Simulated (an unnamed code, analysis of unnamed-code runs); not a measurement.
# Does V_Cd go to the (001) surface of SrCd2P2?

Question: does neutral V_Cd prefer the (001) surface of SrCd2P2 or the inside, and by how much? The same defect is put at one site in each of several layers from the top towards the middle of one slab. Model: a cell of 40 host atoms with 1 Cd taken out.

Calculated with the unnamed code; plane-wave PAW DFT, PBEsol; a slab with vacuum, neutral defects.

Most raw output is cut from this account.

## (1) The starting structure

The cell holds 39 atoms: 8 Sr, 15 Cd and 16 P. Cell: a = 8.719 Å, b = 8.719 Å, c = 26.000 Å, α = 90.0°, β = 90.0°, γ = 60.0°. It derives from SrCd2P2 (space group P-3m1), repeated 2×2×1. Vacuum lies along c. Nearest the centre at fractional (0.334, 0.333, 0.729): P9 at 2.57 Å, P19 at 2.57 Å, P29 at 2.57 Å, Sr21 at 3.47 Å, Sr11 at 3.47 Å, Sr31 at 3.47 Å, P8 at 4.19 Å, Cd15 at 4.36 Å.

Coordinates:

```xyz
39
Lattice="8.7190 0.0000 0.0000 4.3595 7.5509 0.0000 0.0000 0.0000 26.0000" Properties=species:S:1:pos:R:3
Sr    0.0020   -0.0007    9.4416
Sr    0.0010   -0.0012   16.5569
Cd    2.1817    1.2580    7.0468
Cd    4.3614    2.5163   12.0264
Cd    2.1811    1.2577   13.9724
P     4.3615    2.5165    7.5454
P     2.1817    1.2578   11.2371
P     4.3609    2.5160   14.7614
P     2.1809    1.2571   18.4530
Sr    2.1818    3.7748    9.4417
Sr    2.1808    3.7744   16.5567
Cd    4.3615    5.0335    7.0467
Cd    6.5411    6.2918   12.0263
Cd    4.3608    5.0330   13.9722
Cd    6.5403    6.2910   18.9515
P     6.5413    6.2919    7.5456
P     4.3615    5.0332   11.2371
P     6.5406    6.2915   14.7613
P     4.3605    5.0326   18.4531
Sr    4.3614   -0.0004    9.4415
Sr    4.3608   -0.0012   16.5567
Cd    6.5412    1.2580    7.0467
Cd    8.7209    2.5161   12.0263
Cd    6.5407    1.2575   13.9720
Cd    8.7202    2.5157   18.9515
P     8.7210    2.5164    7.5453
P     6.5412    1.2578   11.2371
P     8.7203    2.5162   14.7613
P     6.5404    1.2573   18.4532
Sr    6.5413    3.7748    9.4414
Sr    6.5406    3.7744   16.5565
Cd    8.7211    5.0334    7.0468
Cd   10.9007    6.2917   12.0260
Cd    8.7205    5.0331   13.9718
Cd   10.8997    6.2911   18.9515
P    10.9008    6.2920    7.5454
P     8.7209    5.0332   11.2370
P    10.9001    6.2915   14.7613
P     8.7200    5.0327   18.4530
```

The cell's shortest repeat is 8.7 Å.

## (2) The clean slab

The slab is cut stoichiometric, symmetric and without a dipole, at the in-plane lattice of the database's bulk structure, and all its atoms relax. Miller indices refer to pymatgen's conventional standard cell, whose axes can be ordered otherwise than in the space-group symbol.

Input file slab/input.yaml:

```yaml
crystal:
  lattice:
    - [4.359522, 0.0, 0.0]
    - [2.179761, 3.775457, 0.0]
    - [0.0, 0.0, 26.0]
  atoms:
    - { symbol: Sr, position: [0.0, 0.0, 0.3593936] }
    - { symbol: Sr, position: [0.0, 0.0, 0.6406064] }
    - { symbol: Cd, position: [0.3333333, 0.3333333, 0.2567147] }
    - { symbol: Cd, position: [0.6666667, 0.6666667, 0.4620725] }
    - { symbol: Cd, position: [0.3333333, 0.3333333, 0.5379275] }
    - { symbol: Cd, position: [0.6666667, 0.6666667, 0.7432853] }
    - { symbol: P, position: [0.6666667, 0.6666667, 0.2878741] }
    - { symbol: P, position: [0.3333333, 0.3333333, 0.4309131] }
    - { symbol: P, position: [0.6666667, 0.6666667, 0.5690869] }
    - { symbol: P, position: [0.3333333, 0.3333333, 0.7121259] }
basis:
  ecutwfc: 420
  xc_grid: 2
hamiltonian:
  xc: pbesol
kpoints:
  mp_grid: { grid: [4, 4, 1] }
scf:
  occupations: { method: fermi_dirac, width: 0.01 }
  max_iter: 80
relax:
  f_tol: 0.01
  max_steps: 100
  random_displacement: { amplitude: 0.03, seed: 8007 }
output:
  forces: true
  eigenvalues: true
```

Command:

```
$ dft run input.yaml --threads 8 --pin off --max-ram 18841MiB --backend cpu --events-out ev --progress --plain --runs-dir out
```

Wall time 22 s (8 threads of Arm Neoverse V2, shared host); peak memory 1.3 GiB; 2.7 min of CPU time.

Relaxation path:

```csv
step,energy less that of the first step (eV),largest force component (eV/Å)
1,0.0000,0.8834
2,-0.2387,0.2057
3,-0.2853,0.0487
4,-0.2859,0.0127
5,-0.2859,0.0020
```

The atoms that moved most (Å, from the sites as typed, ahead of the random displacement):

```csv
atom,dx,dy,dz,length
Cd6,0.000,0.000,-0.386,0.386
Cd3,0.000,0.000,0.386,0.386
Sr2,0.000,0.000,-0.106,0.106
Sr1,0.000,0.000,0.106,0.106
P10,0.000,0.000,-0.092,0.092
P7,0.000,0.000,0.092,0.092
P8,0.000,0.000,0.030,0.030
P9,0.000,0.000,-0.030,0.030
```

With the common shift taken out, atoms move by up to 0.39 Å from the bulk-cut sites, and by up to 0.39 Å along the normal.

On a dense mesh the slab's energy differs by 17 meV an atom, so the supercells take one more k-point along each vector.

## (3) Does the supercell reconstruct?

The clean supercell is relaxed from displaced atoms, since a reconstruction that only the larger cell allows would otherwise be counted to the defect.

Input file pristine.relax/input.yaml:

```yaml
crystal:
  lattice:
    - [8.719044, 0.0, 0.0]
    - [4.359522, 7.550914, 0.0]
    - [0.0, 0.0, 26.0]
  atoms:
    - { symbol: Sr, position: [0.00024424, -0.00015198, 0.36342888] }
    - { symbol: Sr, position: [0.00022776, -7.406e-05, 0.63650759] }
    - { symbol: Cd, position: [0.16691018, 0.16649721, 0.27154155] }
    - { symbol: Cd, position: [0.33357827, 0.33320245, 0.46277806] }
[... 30 atom lines left out ...]
    - { symbol: Cd, position: [0.66689853, 0.66657736, 0.53715879] }
    - { symbol: Cd, position: [0.83355817, 0.83327108, 0.72839479] }
    - { symbol: P, position: [0.83357638, 0.83316759, 0.29136328] }
    - { symbol: P, position: [0.66691154, 0.66652966, 0.43203877] }
    - { symbol: P, position: [0.83356367, 0.8332482, 0.56789821] }
    - { symbol: P, position: [0.66689188, 0.66660331, 0.70857319] }
basis:
  ecutwfc: 420
  xc_grid: 2
hamiltonian:
  xc: pbesol
kpoints:
  mp_grid: { grid: [3, 3, 1] }
scf:
  occupations: { method: fermi_dirac, width: 0.01 }
  max_iter: 100
output:
  forces: true
relax:
  f_tol: 0.015
  max_steps: 80
  random_displacement: { amplitude: 0.05, seed: 8016 }
```

The job ended after 2.6 min (8 threads; peak memory 9.2 GiB).

Atoms end at most 0.03 Å from the small cell's positions, so the small cell's structure is at least a local minimum.

## (4) The defect, layer by layer

Each layer's defect is relaxed from random displacements, at more than one total moment, because the electrons or holes left behind may pair or not. Layer 1 is shown in full.

Input file layer1_M0.relax/input.yaml:

```yaml
crystal:
  lattice:
    - [8.719044, 0.0, 0.0]
    - [4.359522, 7.550914, 0.0]
    - [0.0, 0.0, 26.0]
  atoms:
    - { symbol: Sr, position: [0.00026903, -8.851e-05, 0.36313813] }
    - { symbol: Sr, position: [0.00019515, -0.00015375, 0.63680326] }
    - { symbol: Cd, position: [0.16692884, 0.16659709, 0.27103214] }
    - { symbol: Cd, position: [0.33359782, 0.33324401, 0.46255535] }
    - { symbol: Cd, position: [0.16686701, 0.16656223, 0.53739908] }
    - { symbol: P, position: [0.33358414, 0.33327665, 0.29020813] }
    - { symbol: P, position: [0.1669346, 0.16657689, 0.43219748] }
    - { symbol: P, position: [0.33355371, 0.33320074, 0.56774781] }
[... 27 atom lines left out ...]
    - { symbol: P, position: [0.83359224, 0.8332731, 0.2902059] }
    - { symbol: P, position: [0.66692416, 0.66656913, 0.43219397] }
    - { symbol: P, position: [0.83354529, 0.83320461, 0.56774078] }
    - { symbol: P, position: [0.66686475, 0.66649636, 0.70972909] }
basis:
  ecutwfc: 420
  xc_grid: 2
hamiltonian:
  xc: pbesol
kpoints:
  mp_grid: { grid: [3, 3, 1] }
scf:
  occupations: { method: fermi_dirac, width: 0.01 }
  max_iter: 80
output:
  forces: true
relax:
  f_tol: 0.03
  max_steps: 90
  random_displacement: { amplitude: 0.05, seed: 8008 }
```

It took 2.6 min on 8 threads; peak memory 8.9 GiB; 20 min of CPU time.

Relaxation path:

```csv
step,energy less that of the first step (eV),largest force component (eV/Å)
1,0.0000,0.5100
2,-0.2498,0.2179
3,-0.2816,0.0720
4,-0.2878,0.0076
```

The atoms that moved most (Å, from the sites as typed, ahead of the random displacement):

```csv
atom,dx,dy,dz,length
Sr11,0.056,-0.032,0.092,0.112
Sr31,-0.054,-0.032,0.092,0.112
Sr21,0.001,0.063,0.092,0.112
Sr2,0.001,0.000,-0.092,0.092
P29,0.063,-0.036,-0.049,0.088
P19,0.001,0.071,-0.049,0.086
P9,-0.061,-0.036,-0.049,0.086
P39,0.001,0.000,0.082,0.082
```

Final coordinates:

```xyz
39
Lattice="8.7190 0.0000 0.0000 4.3595 7.5509 0.0000 0.0000 0.0000 26.0000" Properties=species:S:1:pos:R:3
Sr    0.0009    0.0006    9.4475
Sr    0.0014   -0.0004   16.4655
Cd    2.1802    1.2584    7.0317
Cd    4.3606    2.5175   12.0199
Cd    2.1864    1.2618   13.9738
P     4.3603    2.5173    7.5288
P     2.1786    1.2578   11.2281
P     4.3610    2.5167   14.7431
P     2.1190    1.2223   18.4044
Sr    2.1798    3.7764    9.4423
Sr    2.2362    3.7432   16.6486
Cd    4.3602    5.0347    7.0320
Cd    6.5501    6.2874   12.0402
Cd    4.3607    5.0276   13.9742
Cd    6.5034    6.3133   18.9637
P     6.5393    6.2933    7.5289
P     4.3604    5.0367   11.2280
P     6.5520    6.2859   14.7533
P     4.3605    5.1050   18.4046
Sr    4.3599   -0.0010    9.4421
Sr    4.3608    0.0631   16.6489
Cd    6.5403    1.2583    7.0317
Cd    8.7198    2.5291   12.0398
Cd    6.5356    1.2615   13.9732
Cd    8.7205    2.4743   18.9642
P     8.7198    2.5165    7.5291
P     6.5421    1.2578   11.2275
P     8.7203    2.5301   14.7537
P     6.6030    1.2222   18.4046
Sr    6.5408    3.7767    9.4422
Sr    6.4859    3.7433   16.6490
Cd    8.7199    5.0338    7.0346
Cd   10.8899    6.2874   12.0398
Cd    8.7201    5.0340   13.9952
Cd   10.9365    6.3132   18.9639
P    10.9002    6.2933    7.5295
P     8.7200    5.0343   11.2096
P    10.8887    6.2860   14.7532
P     8.7200    5.0336   18.5351
```

The atoms nearest to the centre after the run:

```csv
atom,distance (Å)
P9,2.645
P29,2.646
P19,2.646
Sr21,3.364
Sr11,3.365
Sr31,3.365
P8,4.208
Cd35,4.359
Cd15,4.359
Cd25,4.359
```

All relaxations:

```csv
layer,depth (Å),moment (μB),outcome,structures computed,largest displacement from the input (Å),time
1,0.00,0,converged,4,0.11,2.6 min
1,0.00,2,converged,4,0.13,5.7 min
2,4.98,0,converged,4,0.20,2.8 min
2,4.98,2,converged,4,0.18,6.8 min
```

The relaxation ends 7.4 meV an atom lower than the displaced start, with a largest force component of 0.0076 eV/Å.

## (5) Energies and states

Single points on the relaxed structures give the energies, all at one sampling, and show where the defect's states lie.

Input file layer2_M0.point.pbesol/input.yaml:

```yaml
crystal:
  lattice:
    - [8.719044, 0.0, 0.0]
    - [4.359522, 7.550914, 0.0]
    - [0.0, 0.0, 26.0]
  atoms:
    - { symbol: Sr, position: [0.00071652, -0.00046225, 0.36415325] }
    - { symbol: Sr, position: [-0.00559823, 0.00287204, 0.63314878] }
[... 6 atom lines left out ...]
    - { symbol: P, position: [0.33147582, 0.33431221, 0.56693255] }
[... 14 atom lines left out ...]
    - { symbol: Cd, position: [0.82245487, 0.3224744, 0.46690314] }
[... 2 atom lines left out ...]
    - { symbol: P, position: [0.66657146, 0.1666048, 0.42703206] }
    - { symbol: P, position: [0.83368244, 0.33436155, 0.56691469] }
[... 4 atom lines left out ...]
    - { symbol: Cd, position: [0.82246219, 0.85478738, 0.46687623] }
[... 4 atom lines left out ...]
    - { symbol: P, position: [0.83374261, 0.83198353, 0.56691863] }
    - { symbol: P, position: [0.66589915, 0.66715414, 0.70836026] }
basis:
  ecutwfc: 420
  xc_grid: 2
hamiltonian:
  xc: pbesol
kpoints:
  mp_grid: { grid: [3, 3, 1] }
scf:
  occupations: { method: fermi_dirac, width: 0.01 }
  max_iter: 80
output:
  forces: true
  eigenvalues: true
  eigenstates: { localisation: true }
  populations: true
  write_density: true
  write_potential: true
  volumetric_format: npy
checkpoint:
  write: "../layer2_M0.point.pbesol.run"
  compress: false
  write_wavefunctions: false
  write_every: 100000
```

Elapsed: 98 s, on 8 threads; peak memory 9 GiB.

States next to the filling edge at the first k-point, on the run's own zero (eigenstates.tsv). The participation number counts the atoms that a state is spread over, of 39; bands count from 0.

```csv
spin,band,energy (eV),occupation,participation,largest share on,share
both,221,2.140,2.00,11.6,P37,0.13
both,222,2.242,2.00,14.3,P37,0.16
both,223,2.243,2.00,14.3,P8,0.17
both,224,2.360,2.00,25.0,P27,0.07
both,225,2.361,2.00,15.5,P9,0.13
both,226,2.361,2.00,15.0,P28,0.16
both,227,2.794,0.00,20.1,P7,0.09
both,228,2.794,0.00,20.1,P36,0.09
both,229,3.043,0.00,20.2,P9,0.12
both,230,3.043,0.00,20.2,P28,0.11
both,231,3.760,0.00,28.0,Cd3,0.05
```

Valence electrons by atom (Löwdin), nearest atoms first, with the excess over far atoms of the same element, which can also hold differences between inequivalent host sites (the log counts sites from 0):

```csv
atom,distance from the centre (Å),electrons,excess
P38,2.64,6.409,-0.063
P28,2.64,6.409,-0.064
P9,2.65,6.409,-0.063
P27,2.87,6.459,-0.013
Cd24,2.98,18.828,-0.035
Cd33,2.98,18.828,-0.035
Cd4,2.98,18.828,-0.035
Sr2,3.51,8.475,-0.011
```

Valence density in the ca plane at fractional y = 0.167, through the centre, with atoms of Cd and P within 0.45 Å of it. It is the smooth field of the valence electrons, not physical close to the nuclei.

Ten steps, logarithmic in the rise over the least value, from '0' (0 e/Å³) to '9' (21 e/Å³), each cell a mean:
```
00011110000000011110001111111100001111000000
00011111111000011111000111111110001111000000
00011111011000011111000111111110001111000000
00111110000001111110000001000000011111000000
01122110000011221110000000000000112211000000
02465310000122222110000000000001122221100000
14798621000123222210000000000001232222100000
14899631000122112210000000000001231122100000
13788520000123222210000000000001232222100000
02454310000112222110000000000001122221100000
00122110000011111110000000000000111211000000
00011110000000111110000011000000011111000000
00011111011000011111000111111110001111000000
00011111111000011111000111111110001111000000
00011110000000011110001111100000001111000000
00111110000001111110011111000000111111000000
01343210000012222111134321000001122221000000
13677410000112222211367742000001222222100000
15899620000123212222489963100001221122100000
15899620000123212222479962100001231122100000
13576410000112222211357642000001222222100000
01233110000011222111123321000000122221000000
00111110000001111110011111000000011111000000
```
Columns run along c (16.0 Å, from fractional 0.23 to 0.85 of the cell), rows up along a (8.7 Å). Atoms in or near the plane, at fractional coordinates: Cd at (0.27, 0.17), Cd at (0.54, 0.16), P at (0.43, 0.17), P at (0.71, 0.17), Cd at (0.27, 0.67), P at (0.43, 0.67), P at (0.71, 0.67).

Electrostatic potential energy in the ca plane at fractional y = 0.167, through the centre, with atoms of Cd and P within 0.45 Å of it. With pseudopotentials it is smooth inside the atoms' cores, unlike the true potential.

Values in eV, 12 rows by 16 columns, each cell a mean:
```
  7   5   4   1   2   4   2   5   5   3   0   2   4   3   6   7
  7   4   4   1   3   4   2   6   6   4   1   2   4   4   6   7
  1  -7   3   5   3  -5   4   7   8   7   5   5  -4   2   7   7
-11 -27  -4   6 -10 -42  -2   8   8   8   7   3 -39 -18   7   8
 -8 -23  -2   6  -6 -35   0   8   8   7   6   3 -31 -13   7   8
  4  -1   4   4   4   1   4   7   7   6   4   4   1   4   7   7
  7   5   4   1   2   4   1   6   6   4   0   2   4   3   6   7
  7   4   4   1   3   5   3   5   5   4   1   3   4   4   6   7
  1  -7   3   5   4  -5   3   0  -6   4   5   5  -4   2   7   7
-12 -26  -3   6  -3 -42 -10 -13 -26  -1   6   2 -40 -16   7   8
 -9 -23  -1   6  -1 -35  -6 -10 -22   0   6   3 -32 -11   7   8
  3  -1   4   4   4   1   4   3  -1   4   4   4   1   4   7   7
```
Columns run along c (16.0 Å, from fractional 0.23 to 0.85 of the cell; values clipped at the 3rd and 97th percentile), rows up along a (8.7 Å). Atoms in or near the plane, at fractional coordinates: Cd at (0.27, 0.17), Cd at (0.54, 0.16), P at (0.43, 0.17), P at (0.71, 0.17), Cd at (0.27, 0.67), P at (0.43, 0.67), P at (0.71, 0.67).

Against the clean slab and Cd (hcp):

```csv
layer,depth (Å),total moment (μB),formation energy (eV),against the deepest layer (eV)
1,0.00,0,2.41,0.12
1,0.00,2,2.51,0.22
2,4.98,0,2.29,0.00
2,4.98,2,2.42,0.13
```

## (6) What came out

* highest less deepest of the layers obtained (PBEsol): 0.12 eV
* layer of the lowest energy (PBEsol): 2

In words: Under PBEsol V_Cd is 0.12 eV higher in layer 1 than in layer 2, 5.0 Å down, so of the sites run the one at the surface is the less favoured. The clean slab's gap at this sampling is 0.75 eV. Limits: neutral states alone; one site a layer, which need not be the same crystallographic site in every layer, at most four layers; one defect on one side of the slab, 8.7 Å from its images and with no dipole correction; the deepest layer of so thin a slab is not yet bulk, and the thickness was not varied; the in-plane lattice is the database's, not relaxed here; no adsorbates, no temperature.

[Logs are printed without paths, hosts, clocks, repeated set-up lines and the standing remarks that a program may print on its own settings, such as how far it seeks lower states.]

[Hosts, paths, dates, database ids (printed as entryN), source tags and the programs' standing remarks are cut or masked in the printed files.]

[Maps of the electrostatic potential energy from the unnamed code leave out the sawtooth potential of an applied field or a dipole correction, so their vacuum need not be flat.]
